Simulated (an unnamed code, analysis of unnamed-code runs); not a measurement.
# MgS (Fm-3m): Sn_Mg, q = +1, part 2 of 2

Wanted: the geometry of Sn_Mg at charge +1 in MgS (Fm-3m), and the states that it brings. We take a cell of 64 host atoms with 1 Mg taken out and 1 Sn put in.

unnamed code; plane-wave PAW DFT, PBEsol; relaxation and single points of a defect supercell at fixed charge in a uniform background.

So far: Set-up; Relaxation, PBEsol.

## 3. Single point

Level of this step: plane-wave PAW DFT, PBEsol; single point of a charged defect supercell on the structure relaxed with PBEsol (unnamed code).

Defect states can disperse in a cell of this size, so the energy is taken again at a 2×2×2 shifted mesh, on the relaxed structure. This run also reports how far each state near the gap is spread, and the spin density at the nuclei.

The sampling is now a 2×2×2 shifted mesh.

qp1_M1.point/input.yaml

```yaml
crystal:
  checkpoint: "../qp1_M1.relax_smeared.run"
  host: checkpoint
total_charge: 1
basis:
  ecutwfc: 420
  xc_grid: 2
hamiltonian:
  xc: pbesol
kpoints:
  mp_grid: { grid: [2, 2, 2], shift: [0.5, 0.5, 0.5] }
magnetization:
  spin_polarized: true
  initial_magnetization: 1
  spin_locking: { lock_magnetization: hard }
scf:
  occupations: { method: fermi_dirac, width: 0.01 }
  max_iter: 80
output:
  forces: true
  eigenvalues: true
  charged_corrections:
    epsilon: 5.53
    static_epsilon: 14.81
    defect_position: [0.5, 0.5, 0.5]
  eigenstates: { localisation: true }
  populations: true
  efg: {}
  band_densities: [{ bands: [v1, v1] }, { bands: [c1, c1] }]
  write_density: true
  write_potential: true
  volumetric_format: npy
checkpoint:
  read: "../qp1_M1.relax_smeared.run"
  write: "../qp1_M1.point.run"
  compress: false
  write_wavefunctions: false
  write_every: 100000
```

The run is started by

```console
> dft run input.yaml --threads 4 --pin off --max-ram 14131MiB --backend cpu --events-out ev --progress --plain --runs-dir out
```

Numbers of over 12 decimals in the logs are rounded to 6 here.

Output:

```text
[...]
Warning: at least one further symmetry operation maps every atom of the structure, as the run holds it, onto an atom to within 2.17e-5 (fractional), and is not used: no operation is sought that the atoms, as the run holds them, miss by more than 2.00e-5, [...]
crystal.checkpoint: the structure is that of <dir>, a `relax` run, at its step 4: its result, under pbesol at a charge of 1 e; 64 atoms read, 0 with a starting moment; crystal.structure_sha256 for this input is
Sn: output.efg is read without spin–orbit coupling, which moves field gradients at and beside such atoms by some per cent and up to a factor of two; PAW files take it under magnetization.noncollinear and magnetization.spin_orbit
[...]
Crystal: 64 atoms, lattice volume = 1113.210 Å³
Basis set: ecut = 420 eV, 21823 PW (Γ), exchange–correlation on 144×144×144 points (8 copies of the dense FFT grid, shifted against one another)
Bands: 322, of which v1, the nominal top of the filled ones, is band 258 counted from 1 (257 counted from 0)
Symmetry: 1 space group operations
[...]
k-points: 4 of 8 (time reversal used)
[...]
Starting moments: Σ|m| = 1 μB on 64 of 64 sites; this step starts from the density that it was given
[...]
iter 1 solved again at ethr=1.21e-5 eV; its pass at ethr=3.10e-3 eV (dr2=6.21e-2 eV) is discarded
[...]
SCF iter   7: F=-93639.920143 eV  HF=-93639.920143 eV  |F-HF|=2.18e-10  |Δ(HF+E_count)|=   4.90e-9  Δρ=1.97e-7 (↑1.97e-7 ↓1.90e-7)  dr2=1.37e-9  dr2_m=2.42e-11  M=1.000 μB ∫|m|=1.094 μB  ethr=1.12e-11  ⟨swp⟩=7.0  Hψ=12852  notcnv=0
SCF 1 converged in 7 iterations: F = -93639.920143 eV  dr2 = 1.37e-9
[...]
SCF converged after 7 iterations
Stability checked in part: among states of this total moment the steps that led to this state did not find it unstable. No probe was made; neither looks for a lower state of another moment (fixed_total_moment; see scf.lower_state_search)
Magnetization: 1.0000 μB (258.0000 up, 257.0000 down)
Absolute magnetization: 1.0507 μB (∫|ρ↑−ρ↓|, with the PAW one-centre terms)
[...]
Per-site moments (μB) at R_I (Å): [(0.00149697, 1.069592), (0.000429808, 1.065597), (0.000429793, 1.065600), [... 61 left out ...]
Free energy (F): -93639.920143 eV
[...]
Internal energy: -93639.920143 eV  (E = F + TS)
E sigma→0 (E₀):  -93639.920143 eV
Fermi energy:    7.818187 (↑ 8.848422, ↓ 7.217986) eV
[...]
--- Forces (eV/Å), atoms counted from 1 ---
  atom   1  Mg    -0.00002478    -0.00012644    -0.00012887
  atom   2  Mg    -0.00002325     0.00251583     0.00220604
  [... 28 atoms left out ...]
  atom  31  S     -0.12429674     0.00013014     0.00013356
  [... 2 atoms left out ...]
  atom  34  Mg    -0.00013375     0.03584378     0.03578445
  [... 9 atoms left out ...]
  atom  44  Mg    -0.03614704     0.03622287     0.00000619
  [... 1 atom left out ...]
  atom  46  S      0.00011476    -0.12428284     0.00017580
  [... 4 atoms left out ...]
  atom  51  Mg    -0.03583948     0.00007847     0.03601159
  [... 1 atom left out ...]
  atom  53  S      0.00013982     0.00029815    -0.12407569
  [... 3 atoms left out ...]
  atom  57  Sn    -0.00034273    -0.00025673     0.00006100
  [... 3 atoms left out ...]
  atom  61  S      0.00020235     0.00018647     0.12453702
  atom  62  S      0.00025412     0.12434283     0.00005551
  atom  63  S      0.12442614    -0.00021390     0.00007114
  [... 1 atom left out ...]
  max |Σ_I F_I| component: 1.64e-5 eV/Å
--- PAW observables at the nuclei: V_zz in 10²¹ V/m², potentials from the cell's mean, atoms counted from 1 ---
  [... 60 lines on atoms farther from the defect left out ...]
  atom  31  S  V_zz =    +5.041438   η = 0.0003   by run symmetry: allowed
            electrostatic potential = -1633.293351 V   contact ρ = 19698.365355 e/Å³   contact ρ_s (e/Å³): all electrons +0.350405, valence +0.367007
  [... 4 lines on atoms farther from the defect left out ...]
  atom  34  Mg V_zz =    -0.151502   η = 0.2579   by run symmetry: allowed
[...]
atom  44  Mg V_zz =    -0.151953   η = 0.2588   by run symmetry: allowed
[...]
atom  46  S  V_zz =    +5.040501   η = 0.0002   by run symmetry: allowed
[...]
atom  51  Mg V_zz =    -0.151967   η = 0.2566   by run symmetry: allowed
[...]
atom  53  S  V_zz =    +5.040747   η = 0.0001   by run symmetry: allowed
[...]
atom  57  Sn V_zz =    -0.000656   η = 0.4140   by run symmetry: allowed
[...]
atom  61  S  V_zz =    +5.042184   η = 0.0001   by run symmetry: allowed
[...]
atom  62  S  V_zz =    +5.042341   η = 0.0001   by run symmetry: allowed
[...]
atom  63  S  V_zz =    +5.041762   η = 0.0001   by run symmetry: allowed
[...]
--- Charged-cell corrections in eV (Makov–Payne, q = +1.000 e, ε = 5.530 of the electrons, 14.810 with the ions) ---
[...]
E_corr1          = +0.356431  (monopole, q²α_M/2εL)
  F Makov-Payne    = n/a  (the rows are of the electrons' constant alone; dft place-levels tells what screens the charge)
[...]
--- Band table (eV; the first three rows and the last of 8) ---
[...]
[... further k-points left out ...]
--- Löwdin populations: 64 sites ---
  site symbol       q [e]    m [muB]
     0     Mg      8.5592     0.0023
     1     Mg      8.5586     0.0006
  [... 28 atoms left out ...]
    30      S      7.0402     0.0715
  [... 2 atoms left out ...]
    33     Mg      8.5542     0.0005
  [... 9 atoms left out ...]
    43     Mg      8.5542     0.0005
  [... 1 atom left out ...]
    45      S      7.0402     0.0715
  [... 4 atoms left out ...]
    50     Mg      8.5542     0.0005
  [... 1 atom left out ...]
    52      S      7.0402     0.0715
  [... 3 atoms left out ...]
    56     Sn     13.4405     0.3238
  [... 3 atoms left out ...]
    60      S      7.0401     0.0715
    61      S      7.0401     0.0715
    62      S      7.0401     0.0715
  [... 1 atom left out ...]
  spilling = 0.009382 (of n_electrons = 515.000000)
--- Band densities, each state counted as filled ---
  window                                       electrons  max residual (eV)  cut levels
  bands: [v1, v1]                    1.000000 + 1.000000             3.6e-4           0
  bands: [c1, c1]                    1.000000 + 1.000000             4.9e-4           8
```

Wall time 3.9 min (4 threads of Arm Neoverse V2, shared host); peak memory 6.6 GiB.

Under PBEsol at a 2×2×2 shifted mesh the largest force component on this structure is 0.12 eV/Å, so it isn't at rest in these settings.

States next to the filling edge at the first k-point, on the run's own zero (eigenstates.tsv). The participation number counts the atoms that a state is spread over, of 64; bands count from 0.

```tsv
spin	band	energy (eV)	occupation	participation	largest share on	share
down	251	6.100	1.00	39.4	S8	0.04
down	252	6.298	1.00	33.2	S6	0.05
down	253	6.298	1.00	33.2	S13	0.05
down	254	6.302	1.00	34.3	S16	0.04
down	255	6.524	1.00	39.3	S7	0.03
down	256	6.524	1.00	39.3	S5	0.03
down	257	7.905	0.00	10.8	Sn57	0.24
down	258	9.979	0.00	48.2	Mg42	0.03
down	259	9.979	0.00	48.2	Mg44	0.03
down	260	10.174	0.00	31.4	Sn57	0.08
down	261	10.782	0.00	17.6	Sn57	0.16
up	252	6.287	1.00	32.6	S6	0.05
up	253	6.287	1.00	32.6	S5	0.05
up	254	6.294	1.00	34.2	S16	0.04
up	255	6.514	1.00	39.0	S7	0.03
up	256	6.514	1.00	39.0	S5	0.03
up	257	7.731	1.00	10.9	Sn57	0.23
up	258	9.973	0.00	47.8	Mg42	0.03
up	259	9.973	0.00	47.8	Mg44	0.03
up	260	10.122	0.00	29.4	Sn57	0.10
up	261	10.688	0.00	15.0	Sn57	0.19
up	262	10.688	0.00	15.0	Sn57	0.19
```

Under PBEsol at the first k-point of a 2×2×2 shifted mesh, the highest filled state is spin up, spread over 11 of 64 atoms, and the lowest empty one, 0.17 eV above it, is spin down, spread over 11 of 64 atoms.

Valence electrons by atom (Löwdin), nearest atoms first, with the excess over far atoms of the same element, which can also hold differences between inequivalent host sites (the log counts sites from 0):

```tsv
atom	distance from the centre (Å)	electrons	excess
Sn57	0.01	13.441	-
S63	2.61	7.040	-0.235
S46	2.61	7.040	-0.235
S53	2.61	7.040	-0.235
S61	2.62	7.040	-0.235
S62	2.62	7.040	-0.235
S31	2.62	7.040	-0.235
Mg44	3.71	8.554	-0.005
```

The largest moments in the atoms' spheres: Sn57 0.19, S62 0.06, S61 0.06, S63 0.06, S31 0.06, S46 0.06 μB.

Isotropic hyperfine couplings from the contact spin densities (Fermi contact term with core polarisation, no dipolar part), the largest:

```tsv
atom	isotope	distance from the centre (Å)	contact spin density (e/Å³)	A (MHz)
Sn57	119Sn	0.01	66.8	-16598.4
S53	33S	2.61	0.350	17.8
S31	33S	2.62	0.350	17.8
S46	33S	2.61	0.350	17.8
S63	33S	2.61	0.350	17.8
S62	33S	2.62	0.350	17.8
S61	33S	2.62	0.350	17.8
Mg25	25Mg	5.18	0.373	-15.1
Mg41	25Mg	5.18	0.373	-15.1
Mg49	25Mg	5.18	0.373	-15.1
```

Spin density in the ac plane at fractional y = 0.500, through the centre, with atoms of Mg and S and Sn within 0.45 Å of it.

Ten even steps from '0' (-0.11 e/Å³) to '9' (0.04 e/Å³), each cell a mean:
```
77777777777777777777777777777
77777777777777777777777777777
77777777777778887777777777777
77777777777778998777777777777
77777777777778997777777777777
77777777777777777777777777777
77777777777778888777777777777
77777777777777877777777777777
77777777777777777777777777777
77777777777788998777777777777
77778877877799889877887788777
77789987887896029977887998877
77788987887898359977887898777
77777777877789999877777777777
77777777777777887777777777777
77777777777777777777777777777
77777777777778888777777777777
77777777777777777777777777777
77777777777777877777777777777
77777777777778998777777777777
77777777777778888777777777777
77777777777777877777777777777
77777777777777777777777777777
77777777777777777777777777777
```
Columns run along a (10.4 Å), rows up along c (10.4 Å). Atoms in or near the plane, at fractional coordinates: Mg at (0.00, 0.00), Mg at (0.25, 0.25), S at (0.00, 0.25), S at (0.25, 0.00), Mg at (0.00, 0.50), Mg at (0.25, 0.75), S at (0.00, 0.75), S at (0.25, 0.50), Mg at (0.50, 0.00), Mg at (0.75, 0.25), S at (0.50, 0.25), S at (0.75, 0.00), Sn at (0.50, 0.50), Mg at (0.75, 0.75) and more.

Electrostatic potential energy in the ac plane at fractional y = 0.500, through the centre, with atoms of Mg and S and Sn within 0.45 Å of it. With pseudopotentials it is smooth inside the atoms' cores, unlike the true potential.

Ten even steps from '_' (-57 eV) to '@' (10 eV), each cell a mean:
```
__--##@@@@**======**@@@@%%--__..**%%@@%%========%%@@%%**..
**%%@@@@@@@@##**##%%@@@@@@%%**##%%@@@@@@%%****%%@@@@@@%%##
@@@@@@@@@@@@@@@@@@@@@@@@@@@@@@@@@@@@@@@@@@@@@@@@@@@@@@@@@@
%%@@@@@@@@@@%%%%%%@@@@@@@@%%%%%%@@@@@@@@@@%%%%%%@@@@@@@@%%
==++%%@@@@##==--++%%@@@@%%++====##@@@@@@##----**%%@@@@##++
++==**@@%%**____..##@@@@##==++==++%%@@%%==____::%%@@%%++==
====##@@@@##::..--##@@@@##======++%%@@%%++....==%%@@%%++==
**##@@@@@@%%####%%@@@@@@@@##****%%@@@@@@%%####%%@@@@@@%%**
@@@@@@@@@@@@@@@@@@@@@@@@@@@@@@@@@@@@@@@@@@@@@@@@@@@@@@@@@@
%%@@@@@@@@@@%%%%%%@@@@@@@@%%####%%@@@@@@@@%%%%@@@@@@@@@@%%
--**%%@@@@##++==++%%@@@@####%%%%##%%@@@@**====**%%@@@@##==
__::##@@@@++==++==**@@%%##@@@@@@%%##@@%%====++==##@@%%++__
__--##@@@@**======**@@%%##%%@@@@####@@%%++======%%@@%%**..
**%%@@@@@@%%##**##@@@@@@%%########%%@@@@%%****##@@@@@@%%##
@@@@@@@@@@@@@@@@@@@@@@@@@@%%%%%%@@@@@@@@@@@@@@@@@@@@@@@@@@
%%@@@@@@@@@@%%%%@@@@@@@@@@@@%%%%@@@@@@@@@@%%%%@@@@@@@@@@%%
==++%%@@@@%%++==**%%@@@@%%**==++##@@@@@@##++==##%%@@@@##==
++==**@@@@**____..##@@@@##==++==++%%@@%%==____--%%@@%%++==
====##@@@@**..__::##@@@@##======++%%@@%%++..__--%%@@%%++==
**##@@@@@@%%##**##%%@@@@@@##++**%%@@@@@@%%****##@@@@@@%%**
@@@@@@@@@@@@@@@@@@@@@@@@@@@@@@@@@@@@@@@@@@@@@@@@@@@@@@@@@@
%%@@@@@@@@@@%%%%%%@@@@@@@@@@%%%%@@@@@@@@@@%%%%@@@@@@@@@@%%
--**%%@@@@%%++==++##@@@@%%**--==##@@@@@@**====**@@@@@@##==
__::##@@@@**==++==++@@@@##::____++%%@@%%==++++==%%@@%%++__
```
Columns run along a (10.4 Å; values clipped at the 3rd and 97th percentile), rows up along c (10.4 Å). Atoms in or near the plane, at fractional coordinates: Mg at (0.00, 0.00), Mg at (0.25, 0.25), S at (0.00, 0.25), S at (0.25, 0.00), Mg at (0.00, 0.50), Mg at (0.25, 0.75), S at (0.00, 0.75), S at (0.25, 0.50), Mg at (0.50, 0.00), Mg at (0.75, 0.25), S at (0.50, 0.25), S at (0.75, 0.00), Sn at (0.50, 0.50), Mg at (0.75, 0.75) and more.

Valence density in the ac plane at fractional y = 0.500, through the centre, with atoms of Mg and S and Sn within 0.45 Å of it. It is the smooth field of the valence electrons, not physical close to the nuclei.

Values in e/Å³, 13 rows by 16 columns, each cell a mean:
```
 5  0  0  1  1  1  0  3  5  0  0  1  1  1  0  3
 0  0  0  0  0  0  0  0  0  0  0  0  0  0  0  0
 1  1  0  4  6  0  0  1  1  1  0  3  7  0  0  1
 1  1  0  6  9  0  0  1  1  1  0  4 10  0  0  1
 0  0  0  0  0  0  0  0  0  0  0  0  0  0  0  0
 2  0  0  1  1  0  0  2  2  0  0  1  1  0  0  1
14  0  1  1  1  1  1  6  9  1  1  1  1  1  0  8
 0  0  0  1  1  0  0  1  1  0  0  1  1  0  0  0
 1  0  0  0  0  0  0  1  1  0  0  0  0  0  0  1
 1  1  0  9 12  0  0  1  1  1  0  6 14  1  0  1
 1  0  0  1  2  0  0  1  1  0  0  1  2  0  0  1
 0  0  0  0  0  0  0  0  0  0  0  0  0  0  0  0
10  0  0  1  1  1  0  6 10  0  0  1  1  1  0  6
```
Columns run along a (10.4 Å), rows up along c (10.4 Å). Atoms in or near the plane, at fractional coordinates: Mg at (0.00, 0.00), Mg at (0.25, 0.25), S at (0.00, 0.25), S at (0.25, 0.00), Mg at (0.00, 0.50), Mg at (0.25, 0.75), S at (0.00, 0.75), S at (0.25, 0.50), Mg at (0.50, 0.00), Mg at (0.75, 0.25), S at (0.50, 0.25), S at (0.75, 0.00), Sn at (0.50, 0.50), Mg at (0.75, 0.75) and more.

## 4. A run that was set up wrongly

The same state is set up once more, with less care.

qp1_M1.try0/input.yaml

```yaml
crystal:
  lattice:
    - [10.3639608, 0.0, 0.0]
    - [0.0, 10.3639608, 0.0]
    - [0.0, 0.0, 10.3639608]
  atoms:
    - { symbol: Mg, position: [-0.00047017, 0.00044404, 5.711e-05] }
    - { symbol: Mg, position: [-0.00046766, 0.24969495, 0.24931783] }
[... 28 atom lines left out ...]
    - { symbol: S, position: [0.24722319, 0.50043917, 0.50006013] }
[... 2 atom lines left out ...]
    - { symbol: Mg, position: [0.49953089, 0.24677148, 0.24640303] }
[... 7 atom lines left out ...]
    - { symbol: Mg, position: [0.49953014, 0.24676029, 0.7537405] }
[... 1 atom line left out ...]
    - { symbol: Mg, position: [0.75320074, 0.24677176, 0.50006459] }
[... 1 atom line left out ...]
    - { symbol: S, position: [0.49952646, 0.24814219, 0.50006428] }
[... 4 atom lines left out ...]
    - { symbol: Mg, position: [0.75319263, 0.50044348, 0.24638925] }
[... 1 atom line left out ...]
    - { symbol: S, position: [0.49952426, 0.50043704, 0.24775859] }
[... 3 atom lines left out ...]
    - { symbol: Sn, position: [0.49952772, 0.50045058, 0.50006443] }
[... 1 atom line left out ...]
    - { symbol: Mg, position: [0.75319901, 0.50043999, 0.75373244] }
[... 1 atom line left out ...]
    - { symbol: S, position: [0.49952165, 0.50043339, 0.75236399] }
    - { symbol: S, position: [0.49951584, 0.75274736, 0.50006209] }
    - { symbol: S, position: [0.7518268, 0.50044967, 0.50005971] }
    - { symbol: S, position: [0.74859111, 0.74950983, 0.74912761] }
  host:
    repeats: [2, 2, 2]
    atoms:
      - { symbol: Mg, position: [0.0, 0.0, 0.0] }
      - { symbol: Mg, position: [0.0, 0.5, 0.5] }
      # ... 6 more atoms of the perfect host
total_charge: 1
basis:
  ecutwfc: 420
  xc_grid: 2
hamiltonian:
  xc: pbesol
  hubbard: { sites: [{ species: S, l: f, u_eff: 4.0 }] }
kpoints:
  mp_grid: { grid: [1, 1, 1] }
magnetization:
  spin_polarized: true
  initial_magnetization: 1
  spin_locking: { lock_magnetization: hard }
scf:
  occupations: { method: fermi_dirac, width: 0.01 }
  max_iter: 80
output:
  forces: true
  eigenvalues: true
  charged_corrections:
    epsilon: 5.53
    static_epsilon: 14.81
    defect_position: [0.5, 0.5, 0.5]
```

Output:

```text
Error: inconsistent input (hamiltonian.hubbard.sites[].l, hamiltonian.hubbard.sites[].shell): the file of S doesn't list 4f, and it can't be added: PBE doesn't bind the shell 4f of the free atom, whose level lies at +1.13 eV. [...]
```

The job ended after 0.12 s (4 threads; peak memory 0.088 GiB).

The input was rejected at the start.

The program's message: “Error: inconsistent input (hamiltonian.hubbard.sites[].l, hamiltonian.hubbard.sites[].shell): the file of S doesn't list 4f, and it can't be added: PBE doesn't bind the shell 4f of the free atom, whos …”

The fault put into the input: a U on a shell that isn't there.

What was changed: hamiltonian.hubbard = {"sites": [{"species": "S", "l": "f", "u_eff": 4.0}]}.

## 5. Outcome

```yaml
charge: +1
total_moment: 1.00 μB, locked in the input
energy_gained_in_the_first_finished_relaxation_of_this_state_as_set_up: 0.65 eV, from the randomly displaced start
largest_displacement_from_the_ideal_sites: 0.05 Å
neighbours_of_sn57: S 2.61, S 2.61, S 2.61, S 2.61, S 2.61, S 2.61 Å
correction_by_place_levels_image_charge_and_alignment_pbesol: 0.30 eV
move_of_sn57_off_its_site: 0.00 Å
highest_filled_state_at_the_first_k_point: spin up, spread over 11 of 64 atoms
lowest_empty_state_at_the_first_k_point: 0.17 eV above it, spin down, spread over 11 of 64 atoms
largest_moment_in_an_atom_s_sphere: 0.19 μB on Sn57
largest_contact_hyperfine_coupling: -16598 MHz (119Sn, Sn57)
```

**Reading.** At charge +1 the cell relaxes by 0.65 eV from its start (a figure that depends in part on that start) in its first finished relaxation; after the last one (PBEsol) atoms stand up to 0.05 Å from the ideal sites; at the first k-point the highest filled state is spread over 11 of 64 atoms and the lowest empty one lies 0.17 eV above it. place-levels (PBEsol) holds charge +1 at 1 μB, and puts (+1/0) at 0.92 eV above the valence top, with a gap of 2.73 eV. The energy fell by 0.648 eV from the randomly displaced start; against the sites as typed, Mg28 ends farthest off, by 0.05 Å, once the mean shift is taken out. Against a neutral run at the same places, place-levels reads the difference in charge as narrow (1.69 Å where it is widest against the cell, wide from 1.80 Å); the carrier so read can be that of either run. Limits: PBEsol makes the gap too small and tends to spread out bound carriers; spin–orbit coupling, which can matter with heavy atoms, is left out; force components of up to 0.12 eV/Å remain in a run at the final settings.

[Logs are printed without paths, hosts, clocks, repeated set-up lines and the standing remarks that a program may print on its own settings, such as how far it seeks lower states.]

[Hosts, paths, dates, database ids (printed as entryN), source tags and the programs' standing remarks are cut or masked in the printed files.]

[A defect's name tells the site on which it was built; relaxed atoms can leave that site.]

[For some hosts the program warned that the k-mesh of the response run may be too coarse for force constants and the static dielectric constant; such warnings are not shown here.]
